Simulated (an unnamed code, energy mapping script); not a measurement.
# Spin model of EuO from collinear orders, part 2 of 2

How strongly do the moments of EuO couple under PBEsol+U (9 eV)? The plan is to run several orders and fit a Heisenberg model.

PBEsol with U = 9 eV on Eu f, ortho-atomic projectors; plane waves, U on orthogonalised atomic orbitals unless named otherwise, collinear spin, no spin–orbit coupling.

So far. Step 4 (Order 2: compensated +−, cell A of 4 atoms): The run ends antiferromagnetic, 14.34 meV a magnetic atom above the parallel order of its cell. Step 5 (Parallel start in cell B (4 atoms)): The run ends ferromagnetic. For each magnetic atom its energy differs from the parallel run of the first cell by 0.02 meV, an error that one common reference would have brought in.

### 6. Order 4: compensated +−, cell B of 4 atoms

This order reverses 8 of the 12 neighbours at 3.64 Å, 0 of the 6 neighbours at 5.14 Å and 16 of the 24 neighbours at 6.30 Å, counted for an average magnetic atom.

input.yaml

```yaml
crystal:
  lattice:
    - [0.0, -2.57195, -2.57195]
    - [0.0, 2.57195, -2.57195]
    - [5.1439, 0.0, 0.0]
  atoms:
    - { symbol: Eu, position: [0.5, 0.5, 0.5], spin: 7.0 }
    - { symbol: Eu, position: [0.0, 0.0, 0.0], spin: -7.0 }
    - { symbol: O, position: [0.5, 0.5, 0.0] }
    - { symbol: O, position: [0.0, 0.0, 0.5] }
magnetization:
  spin_polarized: true
kpoints:
  mp_grid: { grid: [11, 11, 8] }
hamiltonian:
  xc: pbesol
  hubbard:
    sites:
      - { species: Eu, l: f, u_eff: 9.0 }
      - { site: 0, l: f, u_eff: 9.0, starting_ns: [{ spin: up, occupation_matrix: eu1_major }, { spin: down, occupation_matrix: eu1_minor }] }
      - { site: 1, l: f, u_eff: 9.0, starting_ns: [{ spin: up, occupation_matrix: eu1_minor }, { spin: down, occupation_matrix: eu1_major }] }
    projectors: ortho-atomic
    occupation_matrices:
      eu1_major:
        matrix:
          - [0.993, 0.0, 0.0, 0.0, 0.0, 0.0, 0.0]
          - [0.0, 0.994, 0.0, 0.0, 0.0, 0.001, 0.0]
          - [0.0, 0.0, 0.994, 0.0, 0.0, 0.0, -0.001]
          - [0.0, 0.0, 0.0, 0.995, 0.0, 0.0, 0.0]
          - [0.0, 0.0, 0.0, 0.0, 0.991, 0.0, 0.0]
          - [0.0, 0.001, 0.0, 0.0, 0.0, 0.994, 0.0]
          - [0.0, 0.0, -0.001, 0.0, 0.0, 0.0, 0.994]
      eu1_minor:
        matrix:
          - [0.004, 0.0, 0.0, 0.0, 0.0, 0.0, 0.0]
          - [0.0, 0.002, 0.0, 0.0, 0.0, -0.001, 0.0]
          - [0.0, 0.0, 0.002, 0.0, 0.0, 0.0, 0.001]
          - [0.0, 0.0, 0.0, 0.001, 0.0, 0.0, 0.0]
          - [0.0, 0.0, 0.0, 0.0, 0.001, 0.0, 0.0]
          - [0.0, -0.001, 0.0, 0.0, 0.0, 0.003, 0.0]
          - [0.0, 0.0, 0.001, 0.0, 0.0, 0.0, 0.003]
scf:
  occupations: { method: fermi_dirac, width: 0.05 }
output:
  eigenvalues: true
```

The run is started by

```console
$ dft run input.yaml --threads 4 --pin off --max-ram 8192MiB --backend cpu --events-out ev --progress --plain --runs-dir out
```

Numbers of over 12 decimals in the logs are rounded to 6 here.

Output:

```text
[...]
Crystal: 4 atoms, lattice volume = 68.053 Å³
Basis set: ecut = 420 eV, 1297 PW (Γ)
Bands: 36, of which v1, the nominal top of the filled ones, is band 23 counted from 1 (22 counted from 0)
Symmetry: 8 space group operations
k-points: 180 of 968
[...]
Starting moments: Σ|m| = 14 μB on 2 of 4 sites
[...]
k-point 1 ↑: bands = [... 19 lower, 10.8674, 11.2673, 11.6814, 11.6814, 13.1830, 14.2600, 16.0786, 16.3519, ... 9 higher]
  k-point 2 ↑: bands = [... 19 lower, 10.7560, 11.0017, 11.6533, 11.6533, 13.4034, 14.8074, 15.6256, 16.8690, ... 9 higher]
  k-point 179 ↓: bands = [... 19 lower, 10.6420, 10.7083, 10.7455, 10.8955, 15.7944, 15.8371, 16.5549, 16.5851, ... 9 higher]
Occupation matrices written to <dir>
[key lines of the parts left out:]
SCF converged after 13 iterations
Magnetization: -0.0000 μB (23.0000 up, 23.0000 down)
Free energy (F): -18455.653452 eV
Fermi energy:    12.437116 eV
```

Elapsed: 17 s, on 4 threads of Arm Neoverse V2, shared host; peak memory 0.99 GiB.

The run ends antiferromagnetic, 16.20 meV a magnetic atom above the parallel order of its cell.

### 7. Order 5: parallel, cell C of 6 atoms

A new cell needs its own zero of energy.

input.yaml: that of step 6 with these lines changed.

```diff
@@ -2,10 +2,12 @@
   lattice:
-    - [0.0, -2.57195, -2.57195]
+    - [0.0, 2.57195, 2.57195]
     - [0.0, 2.57195, -2.57195]
-    - [5.1439, 0.0, 0.0]
+    - [-7.71585, -2.57195, 0.0]
   atoms:
-    - { symbol: Eu, position: [0.5, 0.5, 0.5], spin: 7.0 }
-    - { symbol: Eu, position: [0.0, 0.0, 0.0], spin: -7.0 }
+    - { symbol: Eu, position: [0.0, 0.0, 0.0], spin: 7.0 }
+    - { symbol: Eu, position: [0.333333333, 0.333333333, 0.666666667], spin: 7.0 }
+    - { symbol: Eu, position: [0.666666667, 0.666666667, 0.333333333], spin: 7.0 }
+    - { symbol: O, position: [0.833333333, 0.833333333, 0.666666667] }
+    - { symbol: O, position: [0.166666667, 0.166666667, 0.333333333] }
     - { symbol: O, position: [0.5, 0.5, 0.0] }
-    - { symbol: O, position: [0.0, 0.0, 0.5] }
 magnetization:
@@ -13,3 +15,3 @@
 kpoints:
-  mp_grid: { grid: [11, 11, 8] }
+  mp_grid: { grid: [11, 11, 11] }
 hamiltonian:
@@ -20,3 +22,4 @@
       - { site: 0, l: f, u_eff: 9.0, starting_ns: [{ spin: up, occupation_matrix: eu1_major }, { spin: down, occupation_matrix: eu1_minor }] }
-      - { site: 1, l: f, u_eff: 9.0, starting_ns: [{ spin: up, occupation_matrix: eu1_minor }, { spin: down, occupation_matrix: eu1_major }] }
+      - { site: 1, l: f, u_eff: 9.0, starting_ns: [{ spin: up, occupation_matrix: eu1_major }, { spin: down, occupation_matrix: eu1_minor }] }
+      - { site: 2, l: f, u_eff: 9.0, starting_ns: [{ spin: up, occupation_matrix: eu1_major }, { spin: down, occupation_matrix: eu1_minor }] }
     projectors: ortho-atomic
```

Output:

```text
[...]
Crystal: 6 atoms, lattice volume = 102.080 Å³
Basis set: ecut = 420 eV, 1973 PW (Γ)
Bands: 54, of which v1, the nominal top of the filled ones, is band 35 counted from 1 (34 counted from 0)
Symmetry: 24 space group operations
k-points: 216 of 1331
[...]
Starting moments: Σ|m| = 21 μB on 3 of 6 sites
[...]
k-point 1 ↑: bands = [... 31 lower, 10.5041, 10.5041, 10.5360, 10.6435, 10.6451, 10.6451, 10.6455, 11.5796, ... 15 higher]
  k-point 2 ↑: bands = [... 31 lower, 10.5122, 10.5122, 10.5182, 10.6363, 10.6363, 10.6376, 10.7152, 11.5844, ... 15 higher]
  k-point 215 ↓: bands = [... 31 lower, 19.2682, 20.4946, 21.2717, 21.8507, 22.0690, 22.0915, 22.1109, 22.2866, ... 15 higher]
Occupation matrices written to <dir>
[key lines of the parts left out:]
SCF converged after 13 iterations
Magnetization: 21.0000 μB (45.0000 up, 24.0000 down)
Free energy (F): -27683.528999 eV
Fermi energy:    12.366530 eV
```

The job ended after 58 s (4 threads; peak memory 2 GiB; 3.4 min of CPU time).

The run ends ferromagnetic. For each magnetic atom its energy differs from the parallel run of the first cell by -0.05 meV, an error that one common reference would have brought in.

### 8. Order 6: uncompensated ++−, cell C of 6 atoms

This order reverses 5.33 of the 12 neighbours at 3.64 Å, 1.33 of the 6 neighbours at 5.14 Å and 16 of the 24 neighbours at 6.30 Å, counted for an average magnetic atom.

input.yaml: that of step 7 with these lines changed.

```diff
@@ -8,3 +8,3 @@
     - { symbol: Eu, position: [0.333333333, 0.333333333, 0.666666667], spin: 7.0 }
-    - { symbol: Eu, position: [0.666666667, 0.666666667, 0.333333333], spin: 7.0 }
+    - { symbol: Eu, position: [0.666666667, 0.666666667, 0.333333333], spin: -7.0 }
     - { symbol: O, position: [0.833333333, 0.833333333, 0.666666667] }
@@ -23,3 +23,3 @@
       - { site: 1, l: f, u_eff: 9.0, starting_ns: [{ spin: up, occupation_matrix: eu1_major }, { spin: down, occupation_matrix: eu1_minor }] }
-      - { site: 2, l: f, u_eff: 9.0, starting_ns: [{ spin: up, occupation_matrix: eu1_major }, { spin: down, occupation_matrix: eu1_minor }] }
+      - { site: 2, l: f, u_eff: 9.0, starting_ns: [{ spin: up, occupation_matrix: eu1_minor }, { spin: down, occupation_matrix: eu1_major }] }
     projectors: ortho-atomic
```

Output:

```text
[...]
Crystal: 6 atoms, lattice volume = 102.080 Å³
Basis set: ecut = 420 eV, 1973 PW (Γ)
Bands: 54, of which v1, the nominal top of the filled ones, is band 35 counted from 1 (34 counted from 0)
Symmetry: 8 space group operations
k-points: 216 of 1331
[...]
Starting moments: Σ|m| = 21 μB on 3 of 6 sites
[...]
k-point 1 ↑: bands = [... 31 lower, 10.7801, 10.7801, 11.5810, 11.5859, 11.5859, 11.7720, 11.7720, 13.2737, ... 15 higher]
  k-point 2 ↑: bands = [... 31 lower, 10.7697, 10.7697, 11.4587, 11.5893, 11.5893, 11.7573, 11.7573, 13.1709, ... 15 higher]
  k-point 215 ↓: bands = [... 31 lower, 13.4154, 14.4572, 15.2008, 17.5623, 18.0082, 18.2254, 18.7292, 19.1565, ... 15 higher]
Occupation matrices written to <dir>
[key lines of the parts left out:]
SCF converged after 14 iterations
Magnetization: 7.0000 μB (38.0000 up, 31.0000 down)
Free energy (F): -27683.495092 eV
Fermi energy:    12.410717 eV
```

Elapsed: 57 s, on 4 threads; peak memory 2 GiB.

The run ends ferrimagnetic, 11.30 meV a magnetic atom above the parallel order of its cell.

### 9. Order 7: parallel, cell D of 6 atoms

A new cell needs its own zero of energy.

This run holds the same structure in another cell (b 3.637 → 5.144 Å, c 8.133 → 6.300 Å, α 102.9 → 114.1°, β 102.9 → 106.8°).

input.yaml: that of step 8 with these lines changed.

```diff
@@ -2,12 +2,12 @@
   lattice:
-    - [0.0, 2.57195, 2.57195]
-    - [0.0, 2.57195, -2.57195]
-    - [-7.71585, -2.57195, 0.0]
+    - [0.0, -2.57195, -2.57195]
+    - [-5.1439, 0.0, 0.0]
+    - [2.57195, 5.1439, -2.57195]
   atoms:
+    - { symbol: Eu, position: [0.666666667, 0.666666667, 0.333333333], spin: 7.0 }
+    - { symbol: Eu, position: [0.333333333, 0.333333333, 0.666666667], spin: 7.0 }
     - { symbol: Eu, position: [0.0, 0.0, 0.0], spin: 7.0 }
-    - { symbol: Eu, position: [0.333333333, 0.333333333, 0.666666667], spin: 7.0 }
-    - { symbol: Eu, position: [0.666666667, 0.666666667, 0.333333333], spin: -7.0 }
-    - { symbol: O, position: [0.833333333, 0.833333333, 0.666666667] }
-    - { symbol: O, position: [0.166666667, 0.166666667, 0.333333333] }
-    - { symbol: O, position: [0.5, 0.5, 0.0] }
+    - { symbol: O, position: [0.666666667, 0.166666667, 0.333333333] }
+    - { symbol: O, position: [0.333333333, 0.833333333, 0.666666667] }
+    - { symbol: O, position: [0.0, 0.5, 0.0] }
 magnetization:
@@ -23,3 +23,3 @@
       - { site: 1, l: f, u_eff: 9.0, starting_ns: [{ spin: up, occupation_matrix: eu1_major }, { spin: down, occupation_matrix: eu1_minor }] }
-      - { site: 2, l: f, u_eff: 9.0, starting_ns: [{ spin: up, occupation_matrix: eu1_minor }, { spin: down, occupation_matrix: eu1_major }] }
+      - { site: 2, l: f, u_eff: 9.0, starting_ns: [{ spin: up, occupation_matrix: eu1_major }, { spin: down, occupation_matrix: eu1_minor }] }
     projectors: ortho-atomic
```

Output:

```text
[...]
Crystal: 6 atoms, lattice volume = 102.080 Å³
Basis set: ecut = 420 eV, 2005 PW (Γ)
Bands: 54, of which v1, the nominal top of the filled ones, is band 35 counted from 1 (34 counted from 0)
Symmetry: 12 space group operations
k-points: 366 of 1331
[...]
Starting moments: Σ|m| = 21 μB on 3 of 6 sites
[...]
k-point 1 ↑: bands = [... 31 lower, 10.5473, 10.5880, 10.5971, 10.6380, 10.6422, 10.6453, 10.6469, 10.6521, ... 15 higher]
  k-point 2 ↑: bands = [... 31 lower, 10.5332, 10.6092, 10.6096, 10.6103, 10.6252, 10.6436, 10.6449, 10.7192, ... 15 higher]
  k-point 365 ↓: bands = [... 31 lower, 19.5985, 20.0437, 20.1674, 20.2041, 21.8190, 22.2906, 22.4784, 22.8649, ... 15 higher]
Occupation matrices written to <dir>
[key lines of the parts left out:]
SCF converged after 13 iterations
Magnetization: 21.0000 μB (45.0000 up, 24.0000 down)
Free energy (F): -27683.529078 eV
Fermi energy:    12.371243 eV
```

Wall time 1.8 min (4 threads); peak memory 3.1 GiB.

The run ends ferromagnetic. For each magnetic atom its energy differs from the parallel run of the first cell by -0.08 meV, an error that one common reference would have brought in.

### 10. Run 8 (uncompensated ++−; cell D, 6 atoms)

This order reverses 6.67 of the 12 neighbours at 3.64 Å, 2.67 of the 6 neighbours at 5.14 Å and 8 of the 24 neighbours at 6.30 Å, counted for an average magnetic atom.

input.yaml: that of step 9 with these lines changed.

```diff
@@ -8,3 +8,3 @@
     - { symbol: Eu, position: [0.333333333, 0.333333333, 0.666666667], spin: 7.0 }
-    - { symbol: Eu, position: [0.0, 0.0, 0.0], spin: 7.0 }
+    - { symbol: Eu, position: [0.0, 0.0, 0.0], spin: -7.0 }
     - { symbol: O, position: [0.666666667, 0.166666667, 0.333333333] }
@@ -23,3 +23,3 @@
       - { site: 1, l: f, u_eff: 9.0, starting_ns: [{ spin: up, occupation_matrix: eu1_major }, { spin: down, occupation_matrix: eu1_minor }] }
-      - { site: 2, l: f, u_eff: 9.0, starting_ns: [{ spin: up, occupation_matrix: eu1_major }, { spin: down, occupation_matrix: eu1_minor }] }
+      - { site: 2, l: f, u_eff: 9.0, starting_ns: [{ spin: up, occupation_matrix: eu1_minor }, { spin: down, occupation_matrix: eu1_major }] }
     projectors: ortho-atomic
```

Output:

```text
[...]
Crystal: 6 atoms, lattice volume = 102.080 Å³
Basis set: ecut = 420 eV, 2005 PW (Γ)
Bands: 54, of which v1, the nominal top of the filled ones, is band 35 counted from 1 (34 counted from 0)
Symmetry: 4 space group operations
k-points: 366 of 1331
[...]
Starting moments: Σ|m| = 21 μB on 3 of 6 sites
[...]
k-point 1 ↑: bands = [... 31 lower, 10.6664, 10.7156, 10.7373, 10.9201, 11.5555, 11.6101, 11.6110, 14.0201, ... 15 higher]
  k-point 2 ↑: bands = [... 31 lower, 10.7045, 10.7685, 10.7696, 11.0062, 11.4063, 11.5082, 11.5679, 14.2929, ... 15 higher]
  k-point 365 ↓: bands = [... 31 lower, 15.8026, 16.2274, 16.7119, 16.8873, 17.2954, 18.2675, 18.9737, 19.1835, ... 15 higher]
Occupation matrices written to <dir>
[key lines of the parts left out:]
SCF converged after 14 iterations
Magnetization: 7.0000 μB (38.0000 up, 31.0000 down)
Free energy (F): -27683.485723 eV
Fermi energy:    12.362895 eV
```

Elapsed: 1.7 min, on 4 threads; peak memory 3.2 GiB.

The run ends ferrimagnetic, 14.45 meV a magnetic atom above the parallel order of its cell.

### 11. The fit

Each energy difference is a sum of couplings weighted by the pairs that the order reverses. A few near shells are fitted to the differences by least squares. Energies are those extrapolated to zero occupation width, not the free energies F.

Energies from the parallel order of the same cell:

```csv
order,atoms,energy (meV a magnetic atom),moments (μB),moments kept as typed,"opposed neighbours at 3.64, 5.14, 6.30 Å"
parallel in cell A,4,0.00,6.78,yes,"0, 0, 0"
compensated +− in cell A,4,14.34,6.78,yes,"6, 6, 12"
parallel in cell B,4,0.00,6.78,yes,"0, 0, 0"
compensated +− in cell B,4,16.20,6.77,yes,"8, 0, 16"
parallel in cell C,6,0.00,6.78,yes,"0, 0, 0"
uncompensated ++− in cell C,6,11.30,6.77 to 6.78,yes,"5.33, 1.33, 16"
parallel in cell D,6,0.00,6.78,yes,"0, 0, 0"
uncompensated ++− in cell D,6,14.45,6.77 to 6.78,yes,"6.67, 2.67, 8"
```

The Heisenberg fit (each pair counts twice, positive J is ferromagnetic):

```csv
pair,distance (Å),neighbours,J (meV)
Eu–Eu,3.64,12,1.01
Eu–Eu,5.14,6,0.183
Eu–Eu,6.30,24,0.00176
```

Adding the shell at 7.27 Å gives 1.0, 0.18, 0.0017 and -4.0e-4 meV and a mean-field temperature of 102 K, an exact solve that tests nothing.

In mean field these couplings order at 102 K, at q = 0 (the pattern repeats with the chemical cell).

### 12. Monte Carlo

Mean field ignores fluctuations and overstates the ordering temperature, so the model is also sampled. The heat capacity peaks where order sets in.

Classical unit spins with these couplings on 8×8×8 copies of a cell that holds the lowest order (512 spins), heat-bath sweeps, cooled from random directions, 1009 sweeps to settle and 3027 measured at each temperature, averaged over 4 runs.

```csv
T (K),order along the lowest pattern,net moment,heat capacity (k_B a spin)
12.3,0.95,0.95,1.03
21.0,0.91,0.91,1.08
34.1,0.85,0.85,1.14
42.9,0.80,0.80,1.22
51.6,0.75,0.75,1.40
64.7,0.64,0.64,1.69
73.4,0.54,0.54,1.91
77.8,0.47,0.47,2.11
82.2,0.38,0.38,2.17
90.9,0.19,0.19,0.94
104,0.12,0.12,0.37
113,0.10,0.10,0.27
```

The smoothed heat capacity peaks at 79 K.

### 13. Beside the first set of runs

The first set of orders, under PBEsol+U (1.5 eV), took 38 min of CPU time summed over its finished orders (seed run apart), these 29 min.

```csv
quantity,this set,first set
"J at 3.64 Å, meV",1.01,3.07
"J at 5.14 Å, meV",0.183,1.30
"J at 6.30 Å, meV",0.00176,-0.114
"ordering temperature, mean field, K",102,324
"heat-capacity peak, Monte Carlo, K",79,251
```

The coupling that led in the first set goes from 3.07 to 1.01 meV.

### 14. Summary of results

```json
{
  "lowest order tried": "parallel",
  "largest fitted value, Eu–Eu at 3.64 Å": "1.01 meV",
  "ordering temperature, mean field": "102 K",
  "heat-capacity peak, Monte Carlo": "79 K"
}
```

**Reading.** Of the orders tried, EuO prefers parallel moments under PBEsol+U (9 eV), and the heat capacity of the fitted model peaks near 79 K (Monte Carlo, classical spins). The coupling at 3.64 Å is 0.33 times that of the first set, at 0.78 times the CPU time. The largest fitted coupling is the Eu–Eu pair at 3.64 Å, ferromagnetic at 1.0 meV, across a ligand at about 90°. The orders also reverse pairs at 7.27 Å, which are not fitted, so the fitted values hold their part too. With 4 differences for 3 couplings the fit misses by 0.0028 meV at most, a small part of the spread. In the fitted orders moments change by up to 0.2 % against the parallel run of the same cell, so their size stays put. Monte Carlo puts the peak at 0.77 of the mean-field temperature, since mean field leaves out fluctuations. In tests on simple cubic and body-centred models such peaks lay 5 to 6 % under the bulk value. The parallel order holds 7 μB a magnetic atom, spin 3.5; the common factor (S+1)/S would raise the classical 79 K to 102 K, a correction that often overshoots. The classical value and the one scaled by (S+1)/S differ by a factor of 1.3, so closeness of either to the measured temperature is partly a matter of convention.

Calculation against experiment:

```
                             quantity  measured  PBEsol+U (9 eV), Monte Carlo  PBEsol+U (9 eV), Monte Carlo × (S+1)/S
ordering temperature (spin model) (K)        69                  79 (+14.5 %)                           102 (+47.2 %)
```

Measured values from arxiv:1611.07465 (2016).

**Verdict.** The ordering temperature is off by +14.5 % at PBEsol+U (9 eV), Monte Carlo: fair agreement. No cell relaxation is part of this session.

[Logs and program files are shortened in this print: banners, set-up blocks, solver, clock and traceback lines can be left out without a mark of their own.]

[Logs are printed without paths, hosts, clocks, repeated set-up lines and the standing remarks that a program may print on its own settings, such as how far it seeks lower states.]

[Hosts, paths, dates, database ids (printed as entryN), source tags and the programs' standing remarks are cut or masked in the printed files.]

[Where a cell is said to come from a database of computed structures, the database is the Materials Project.]
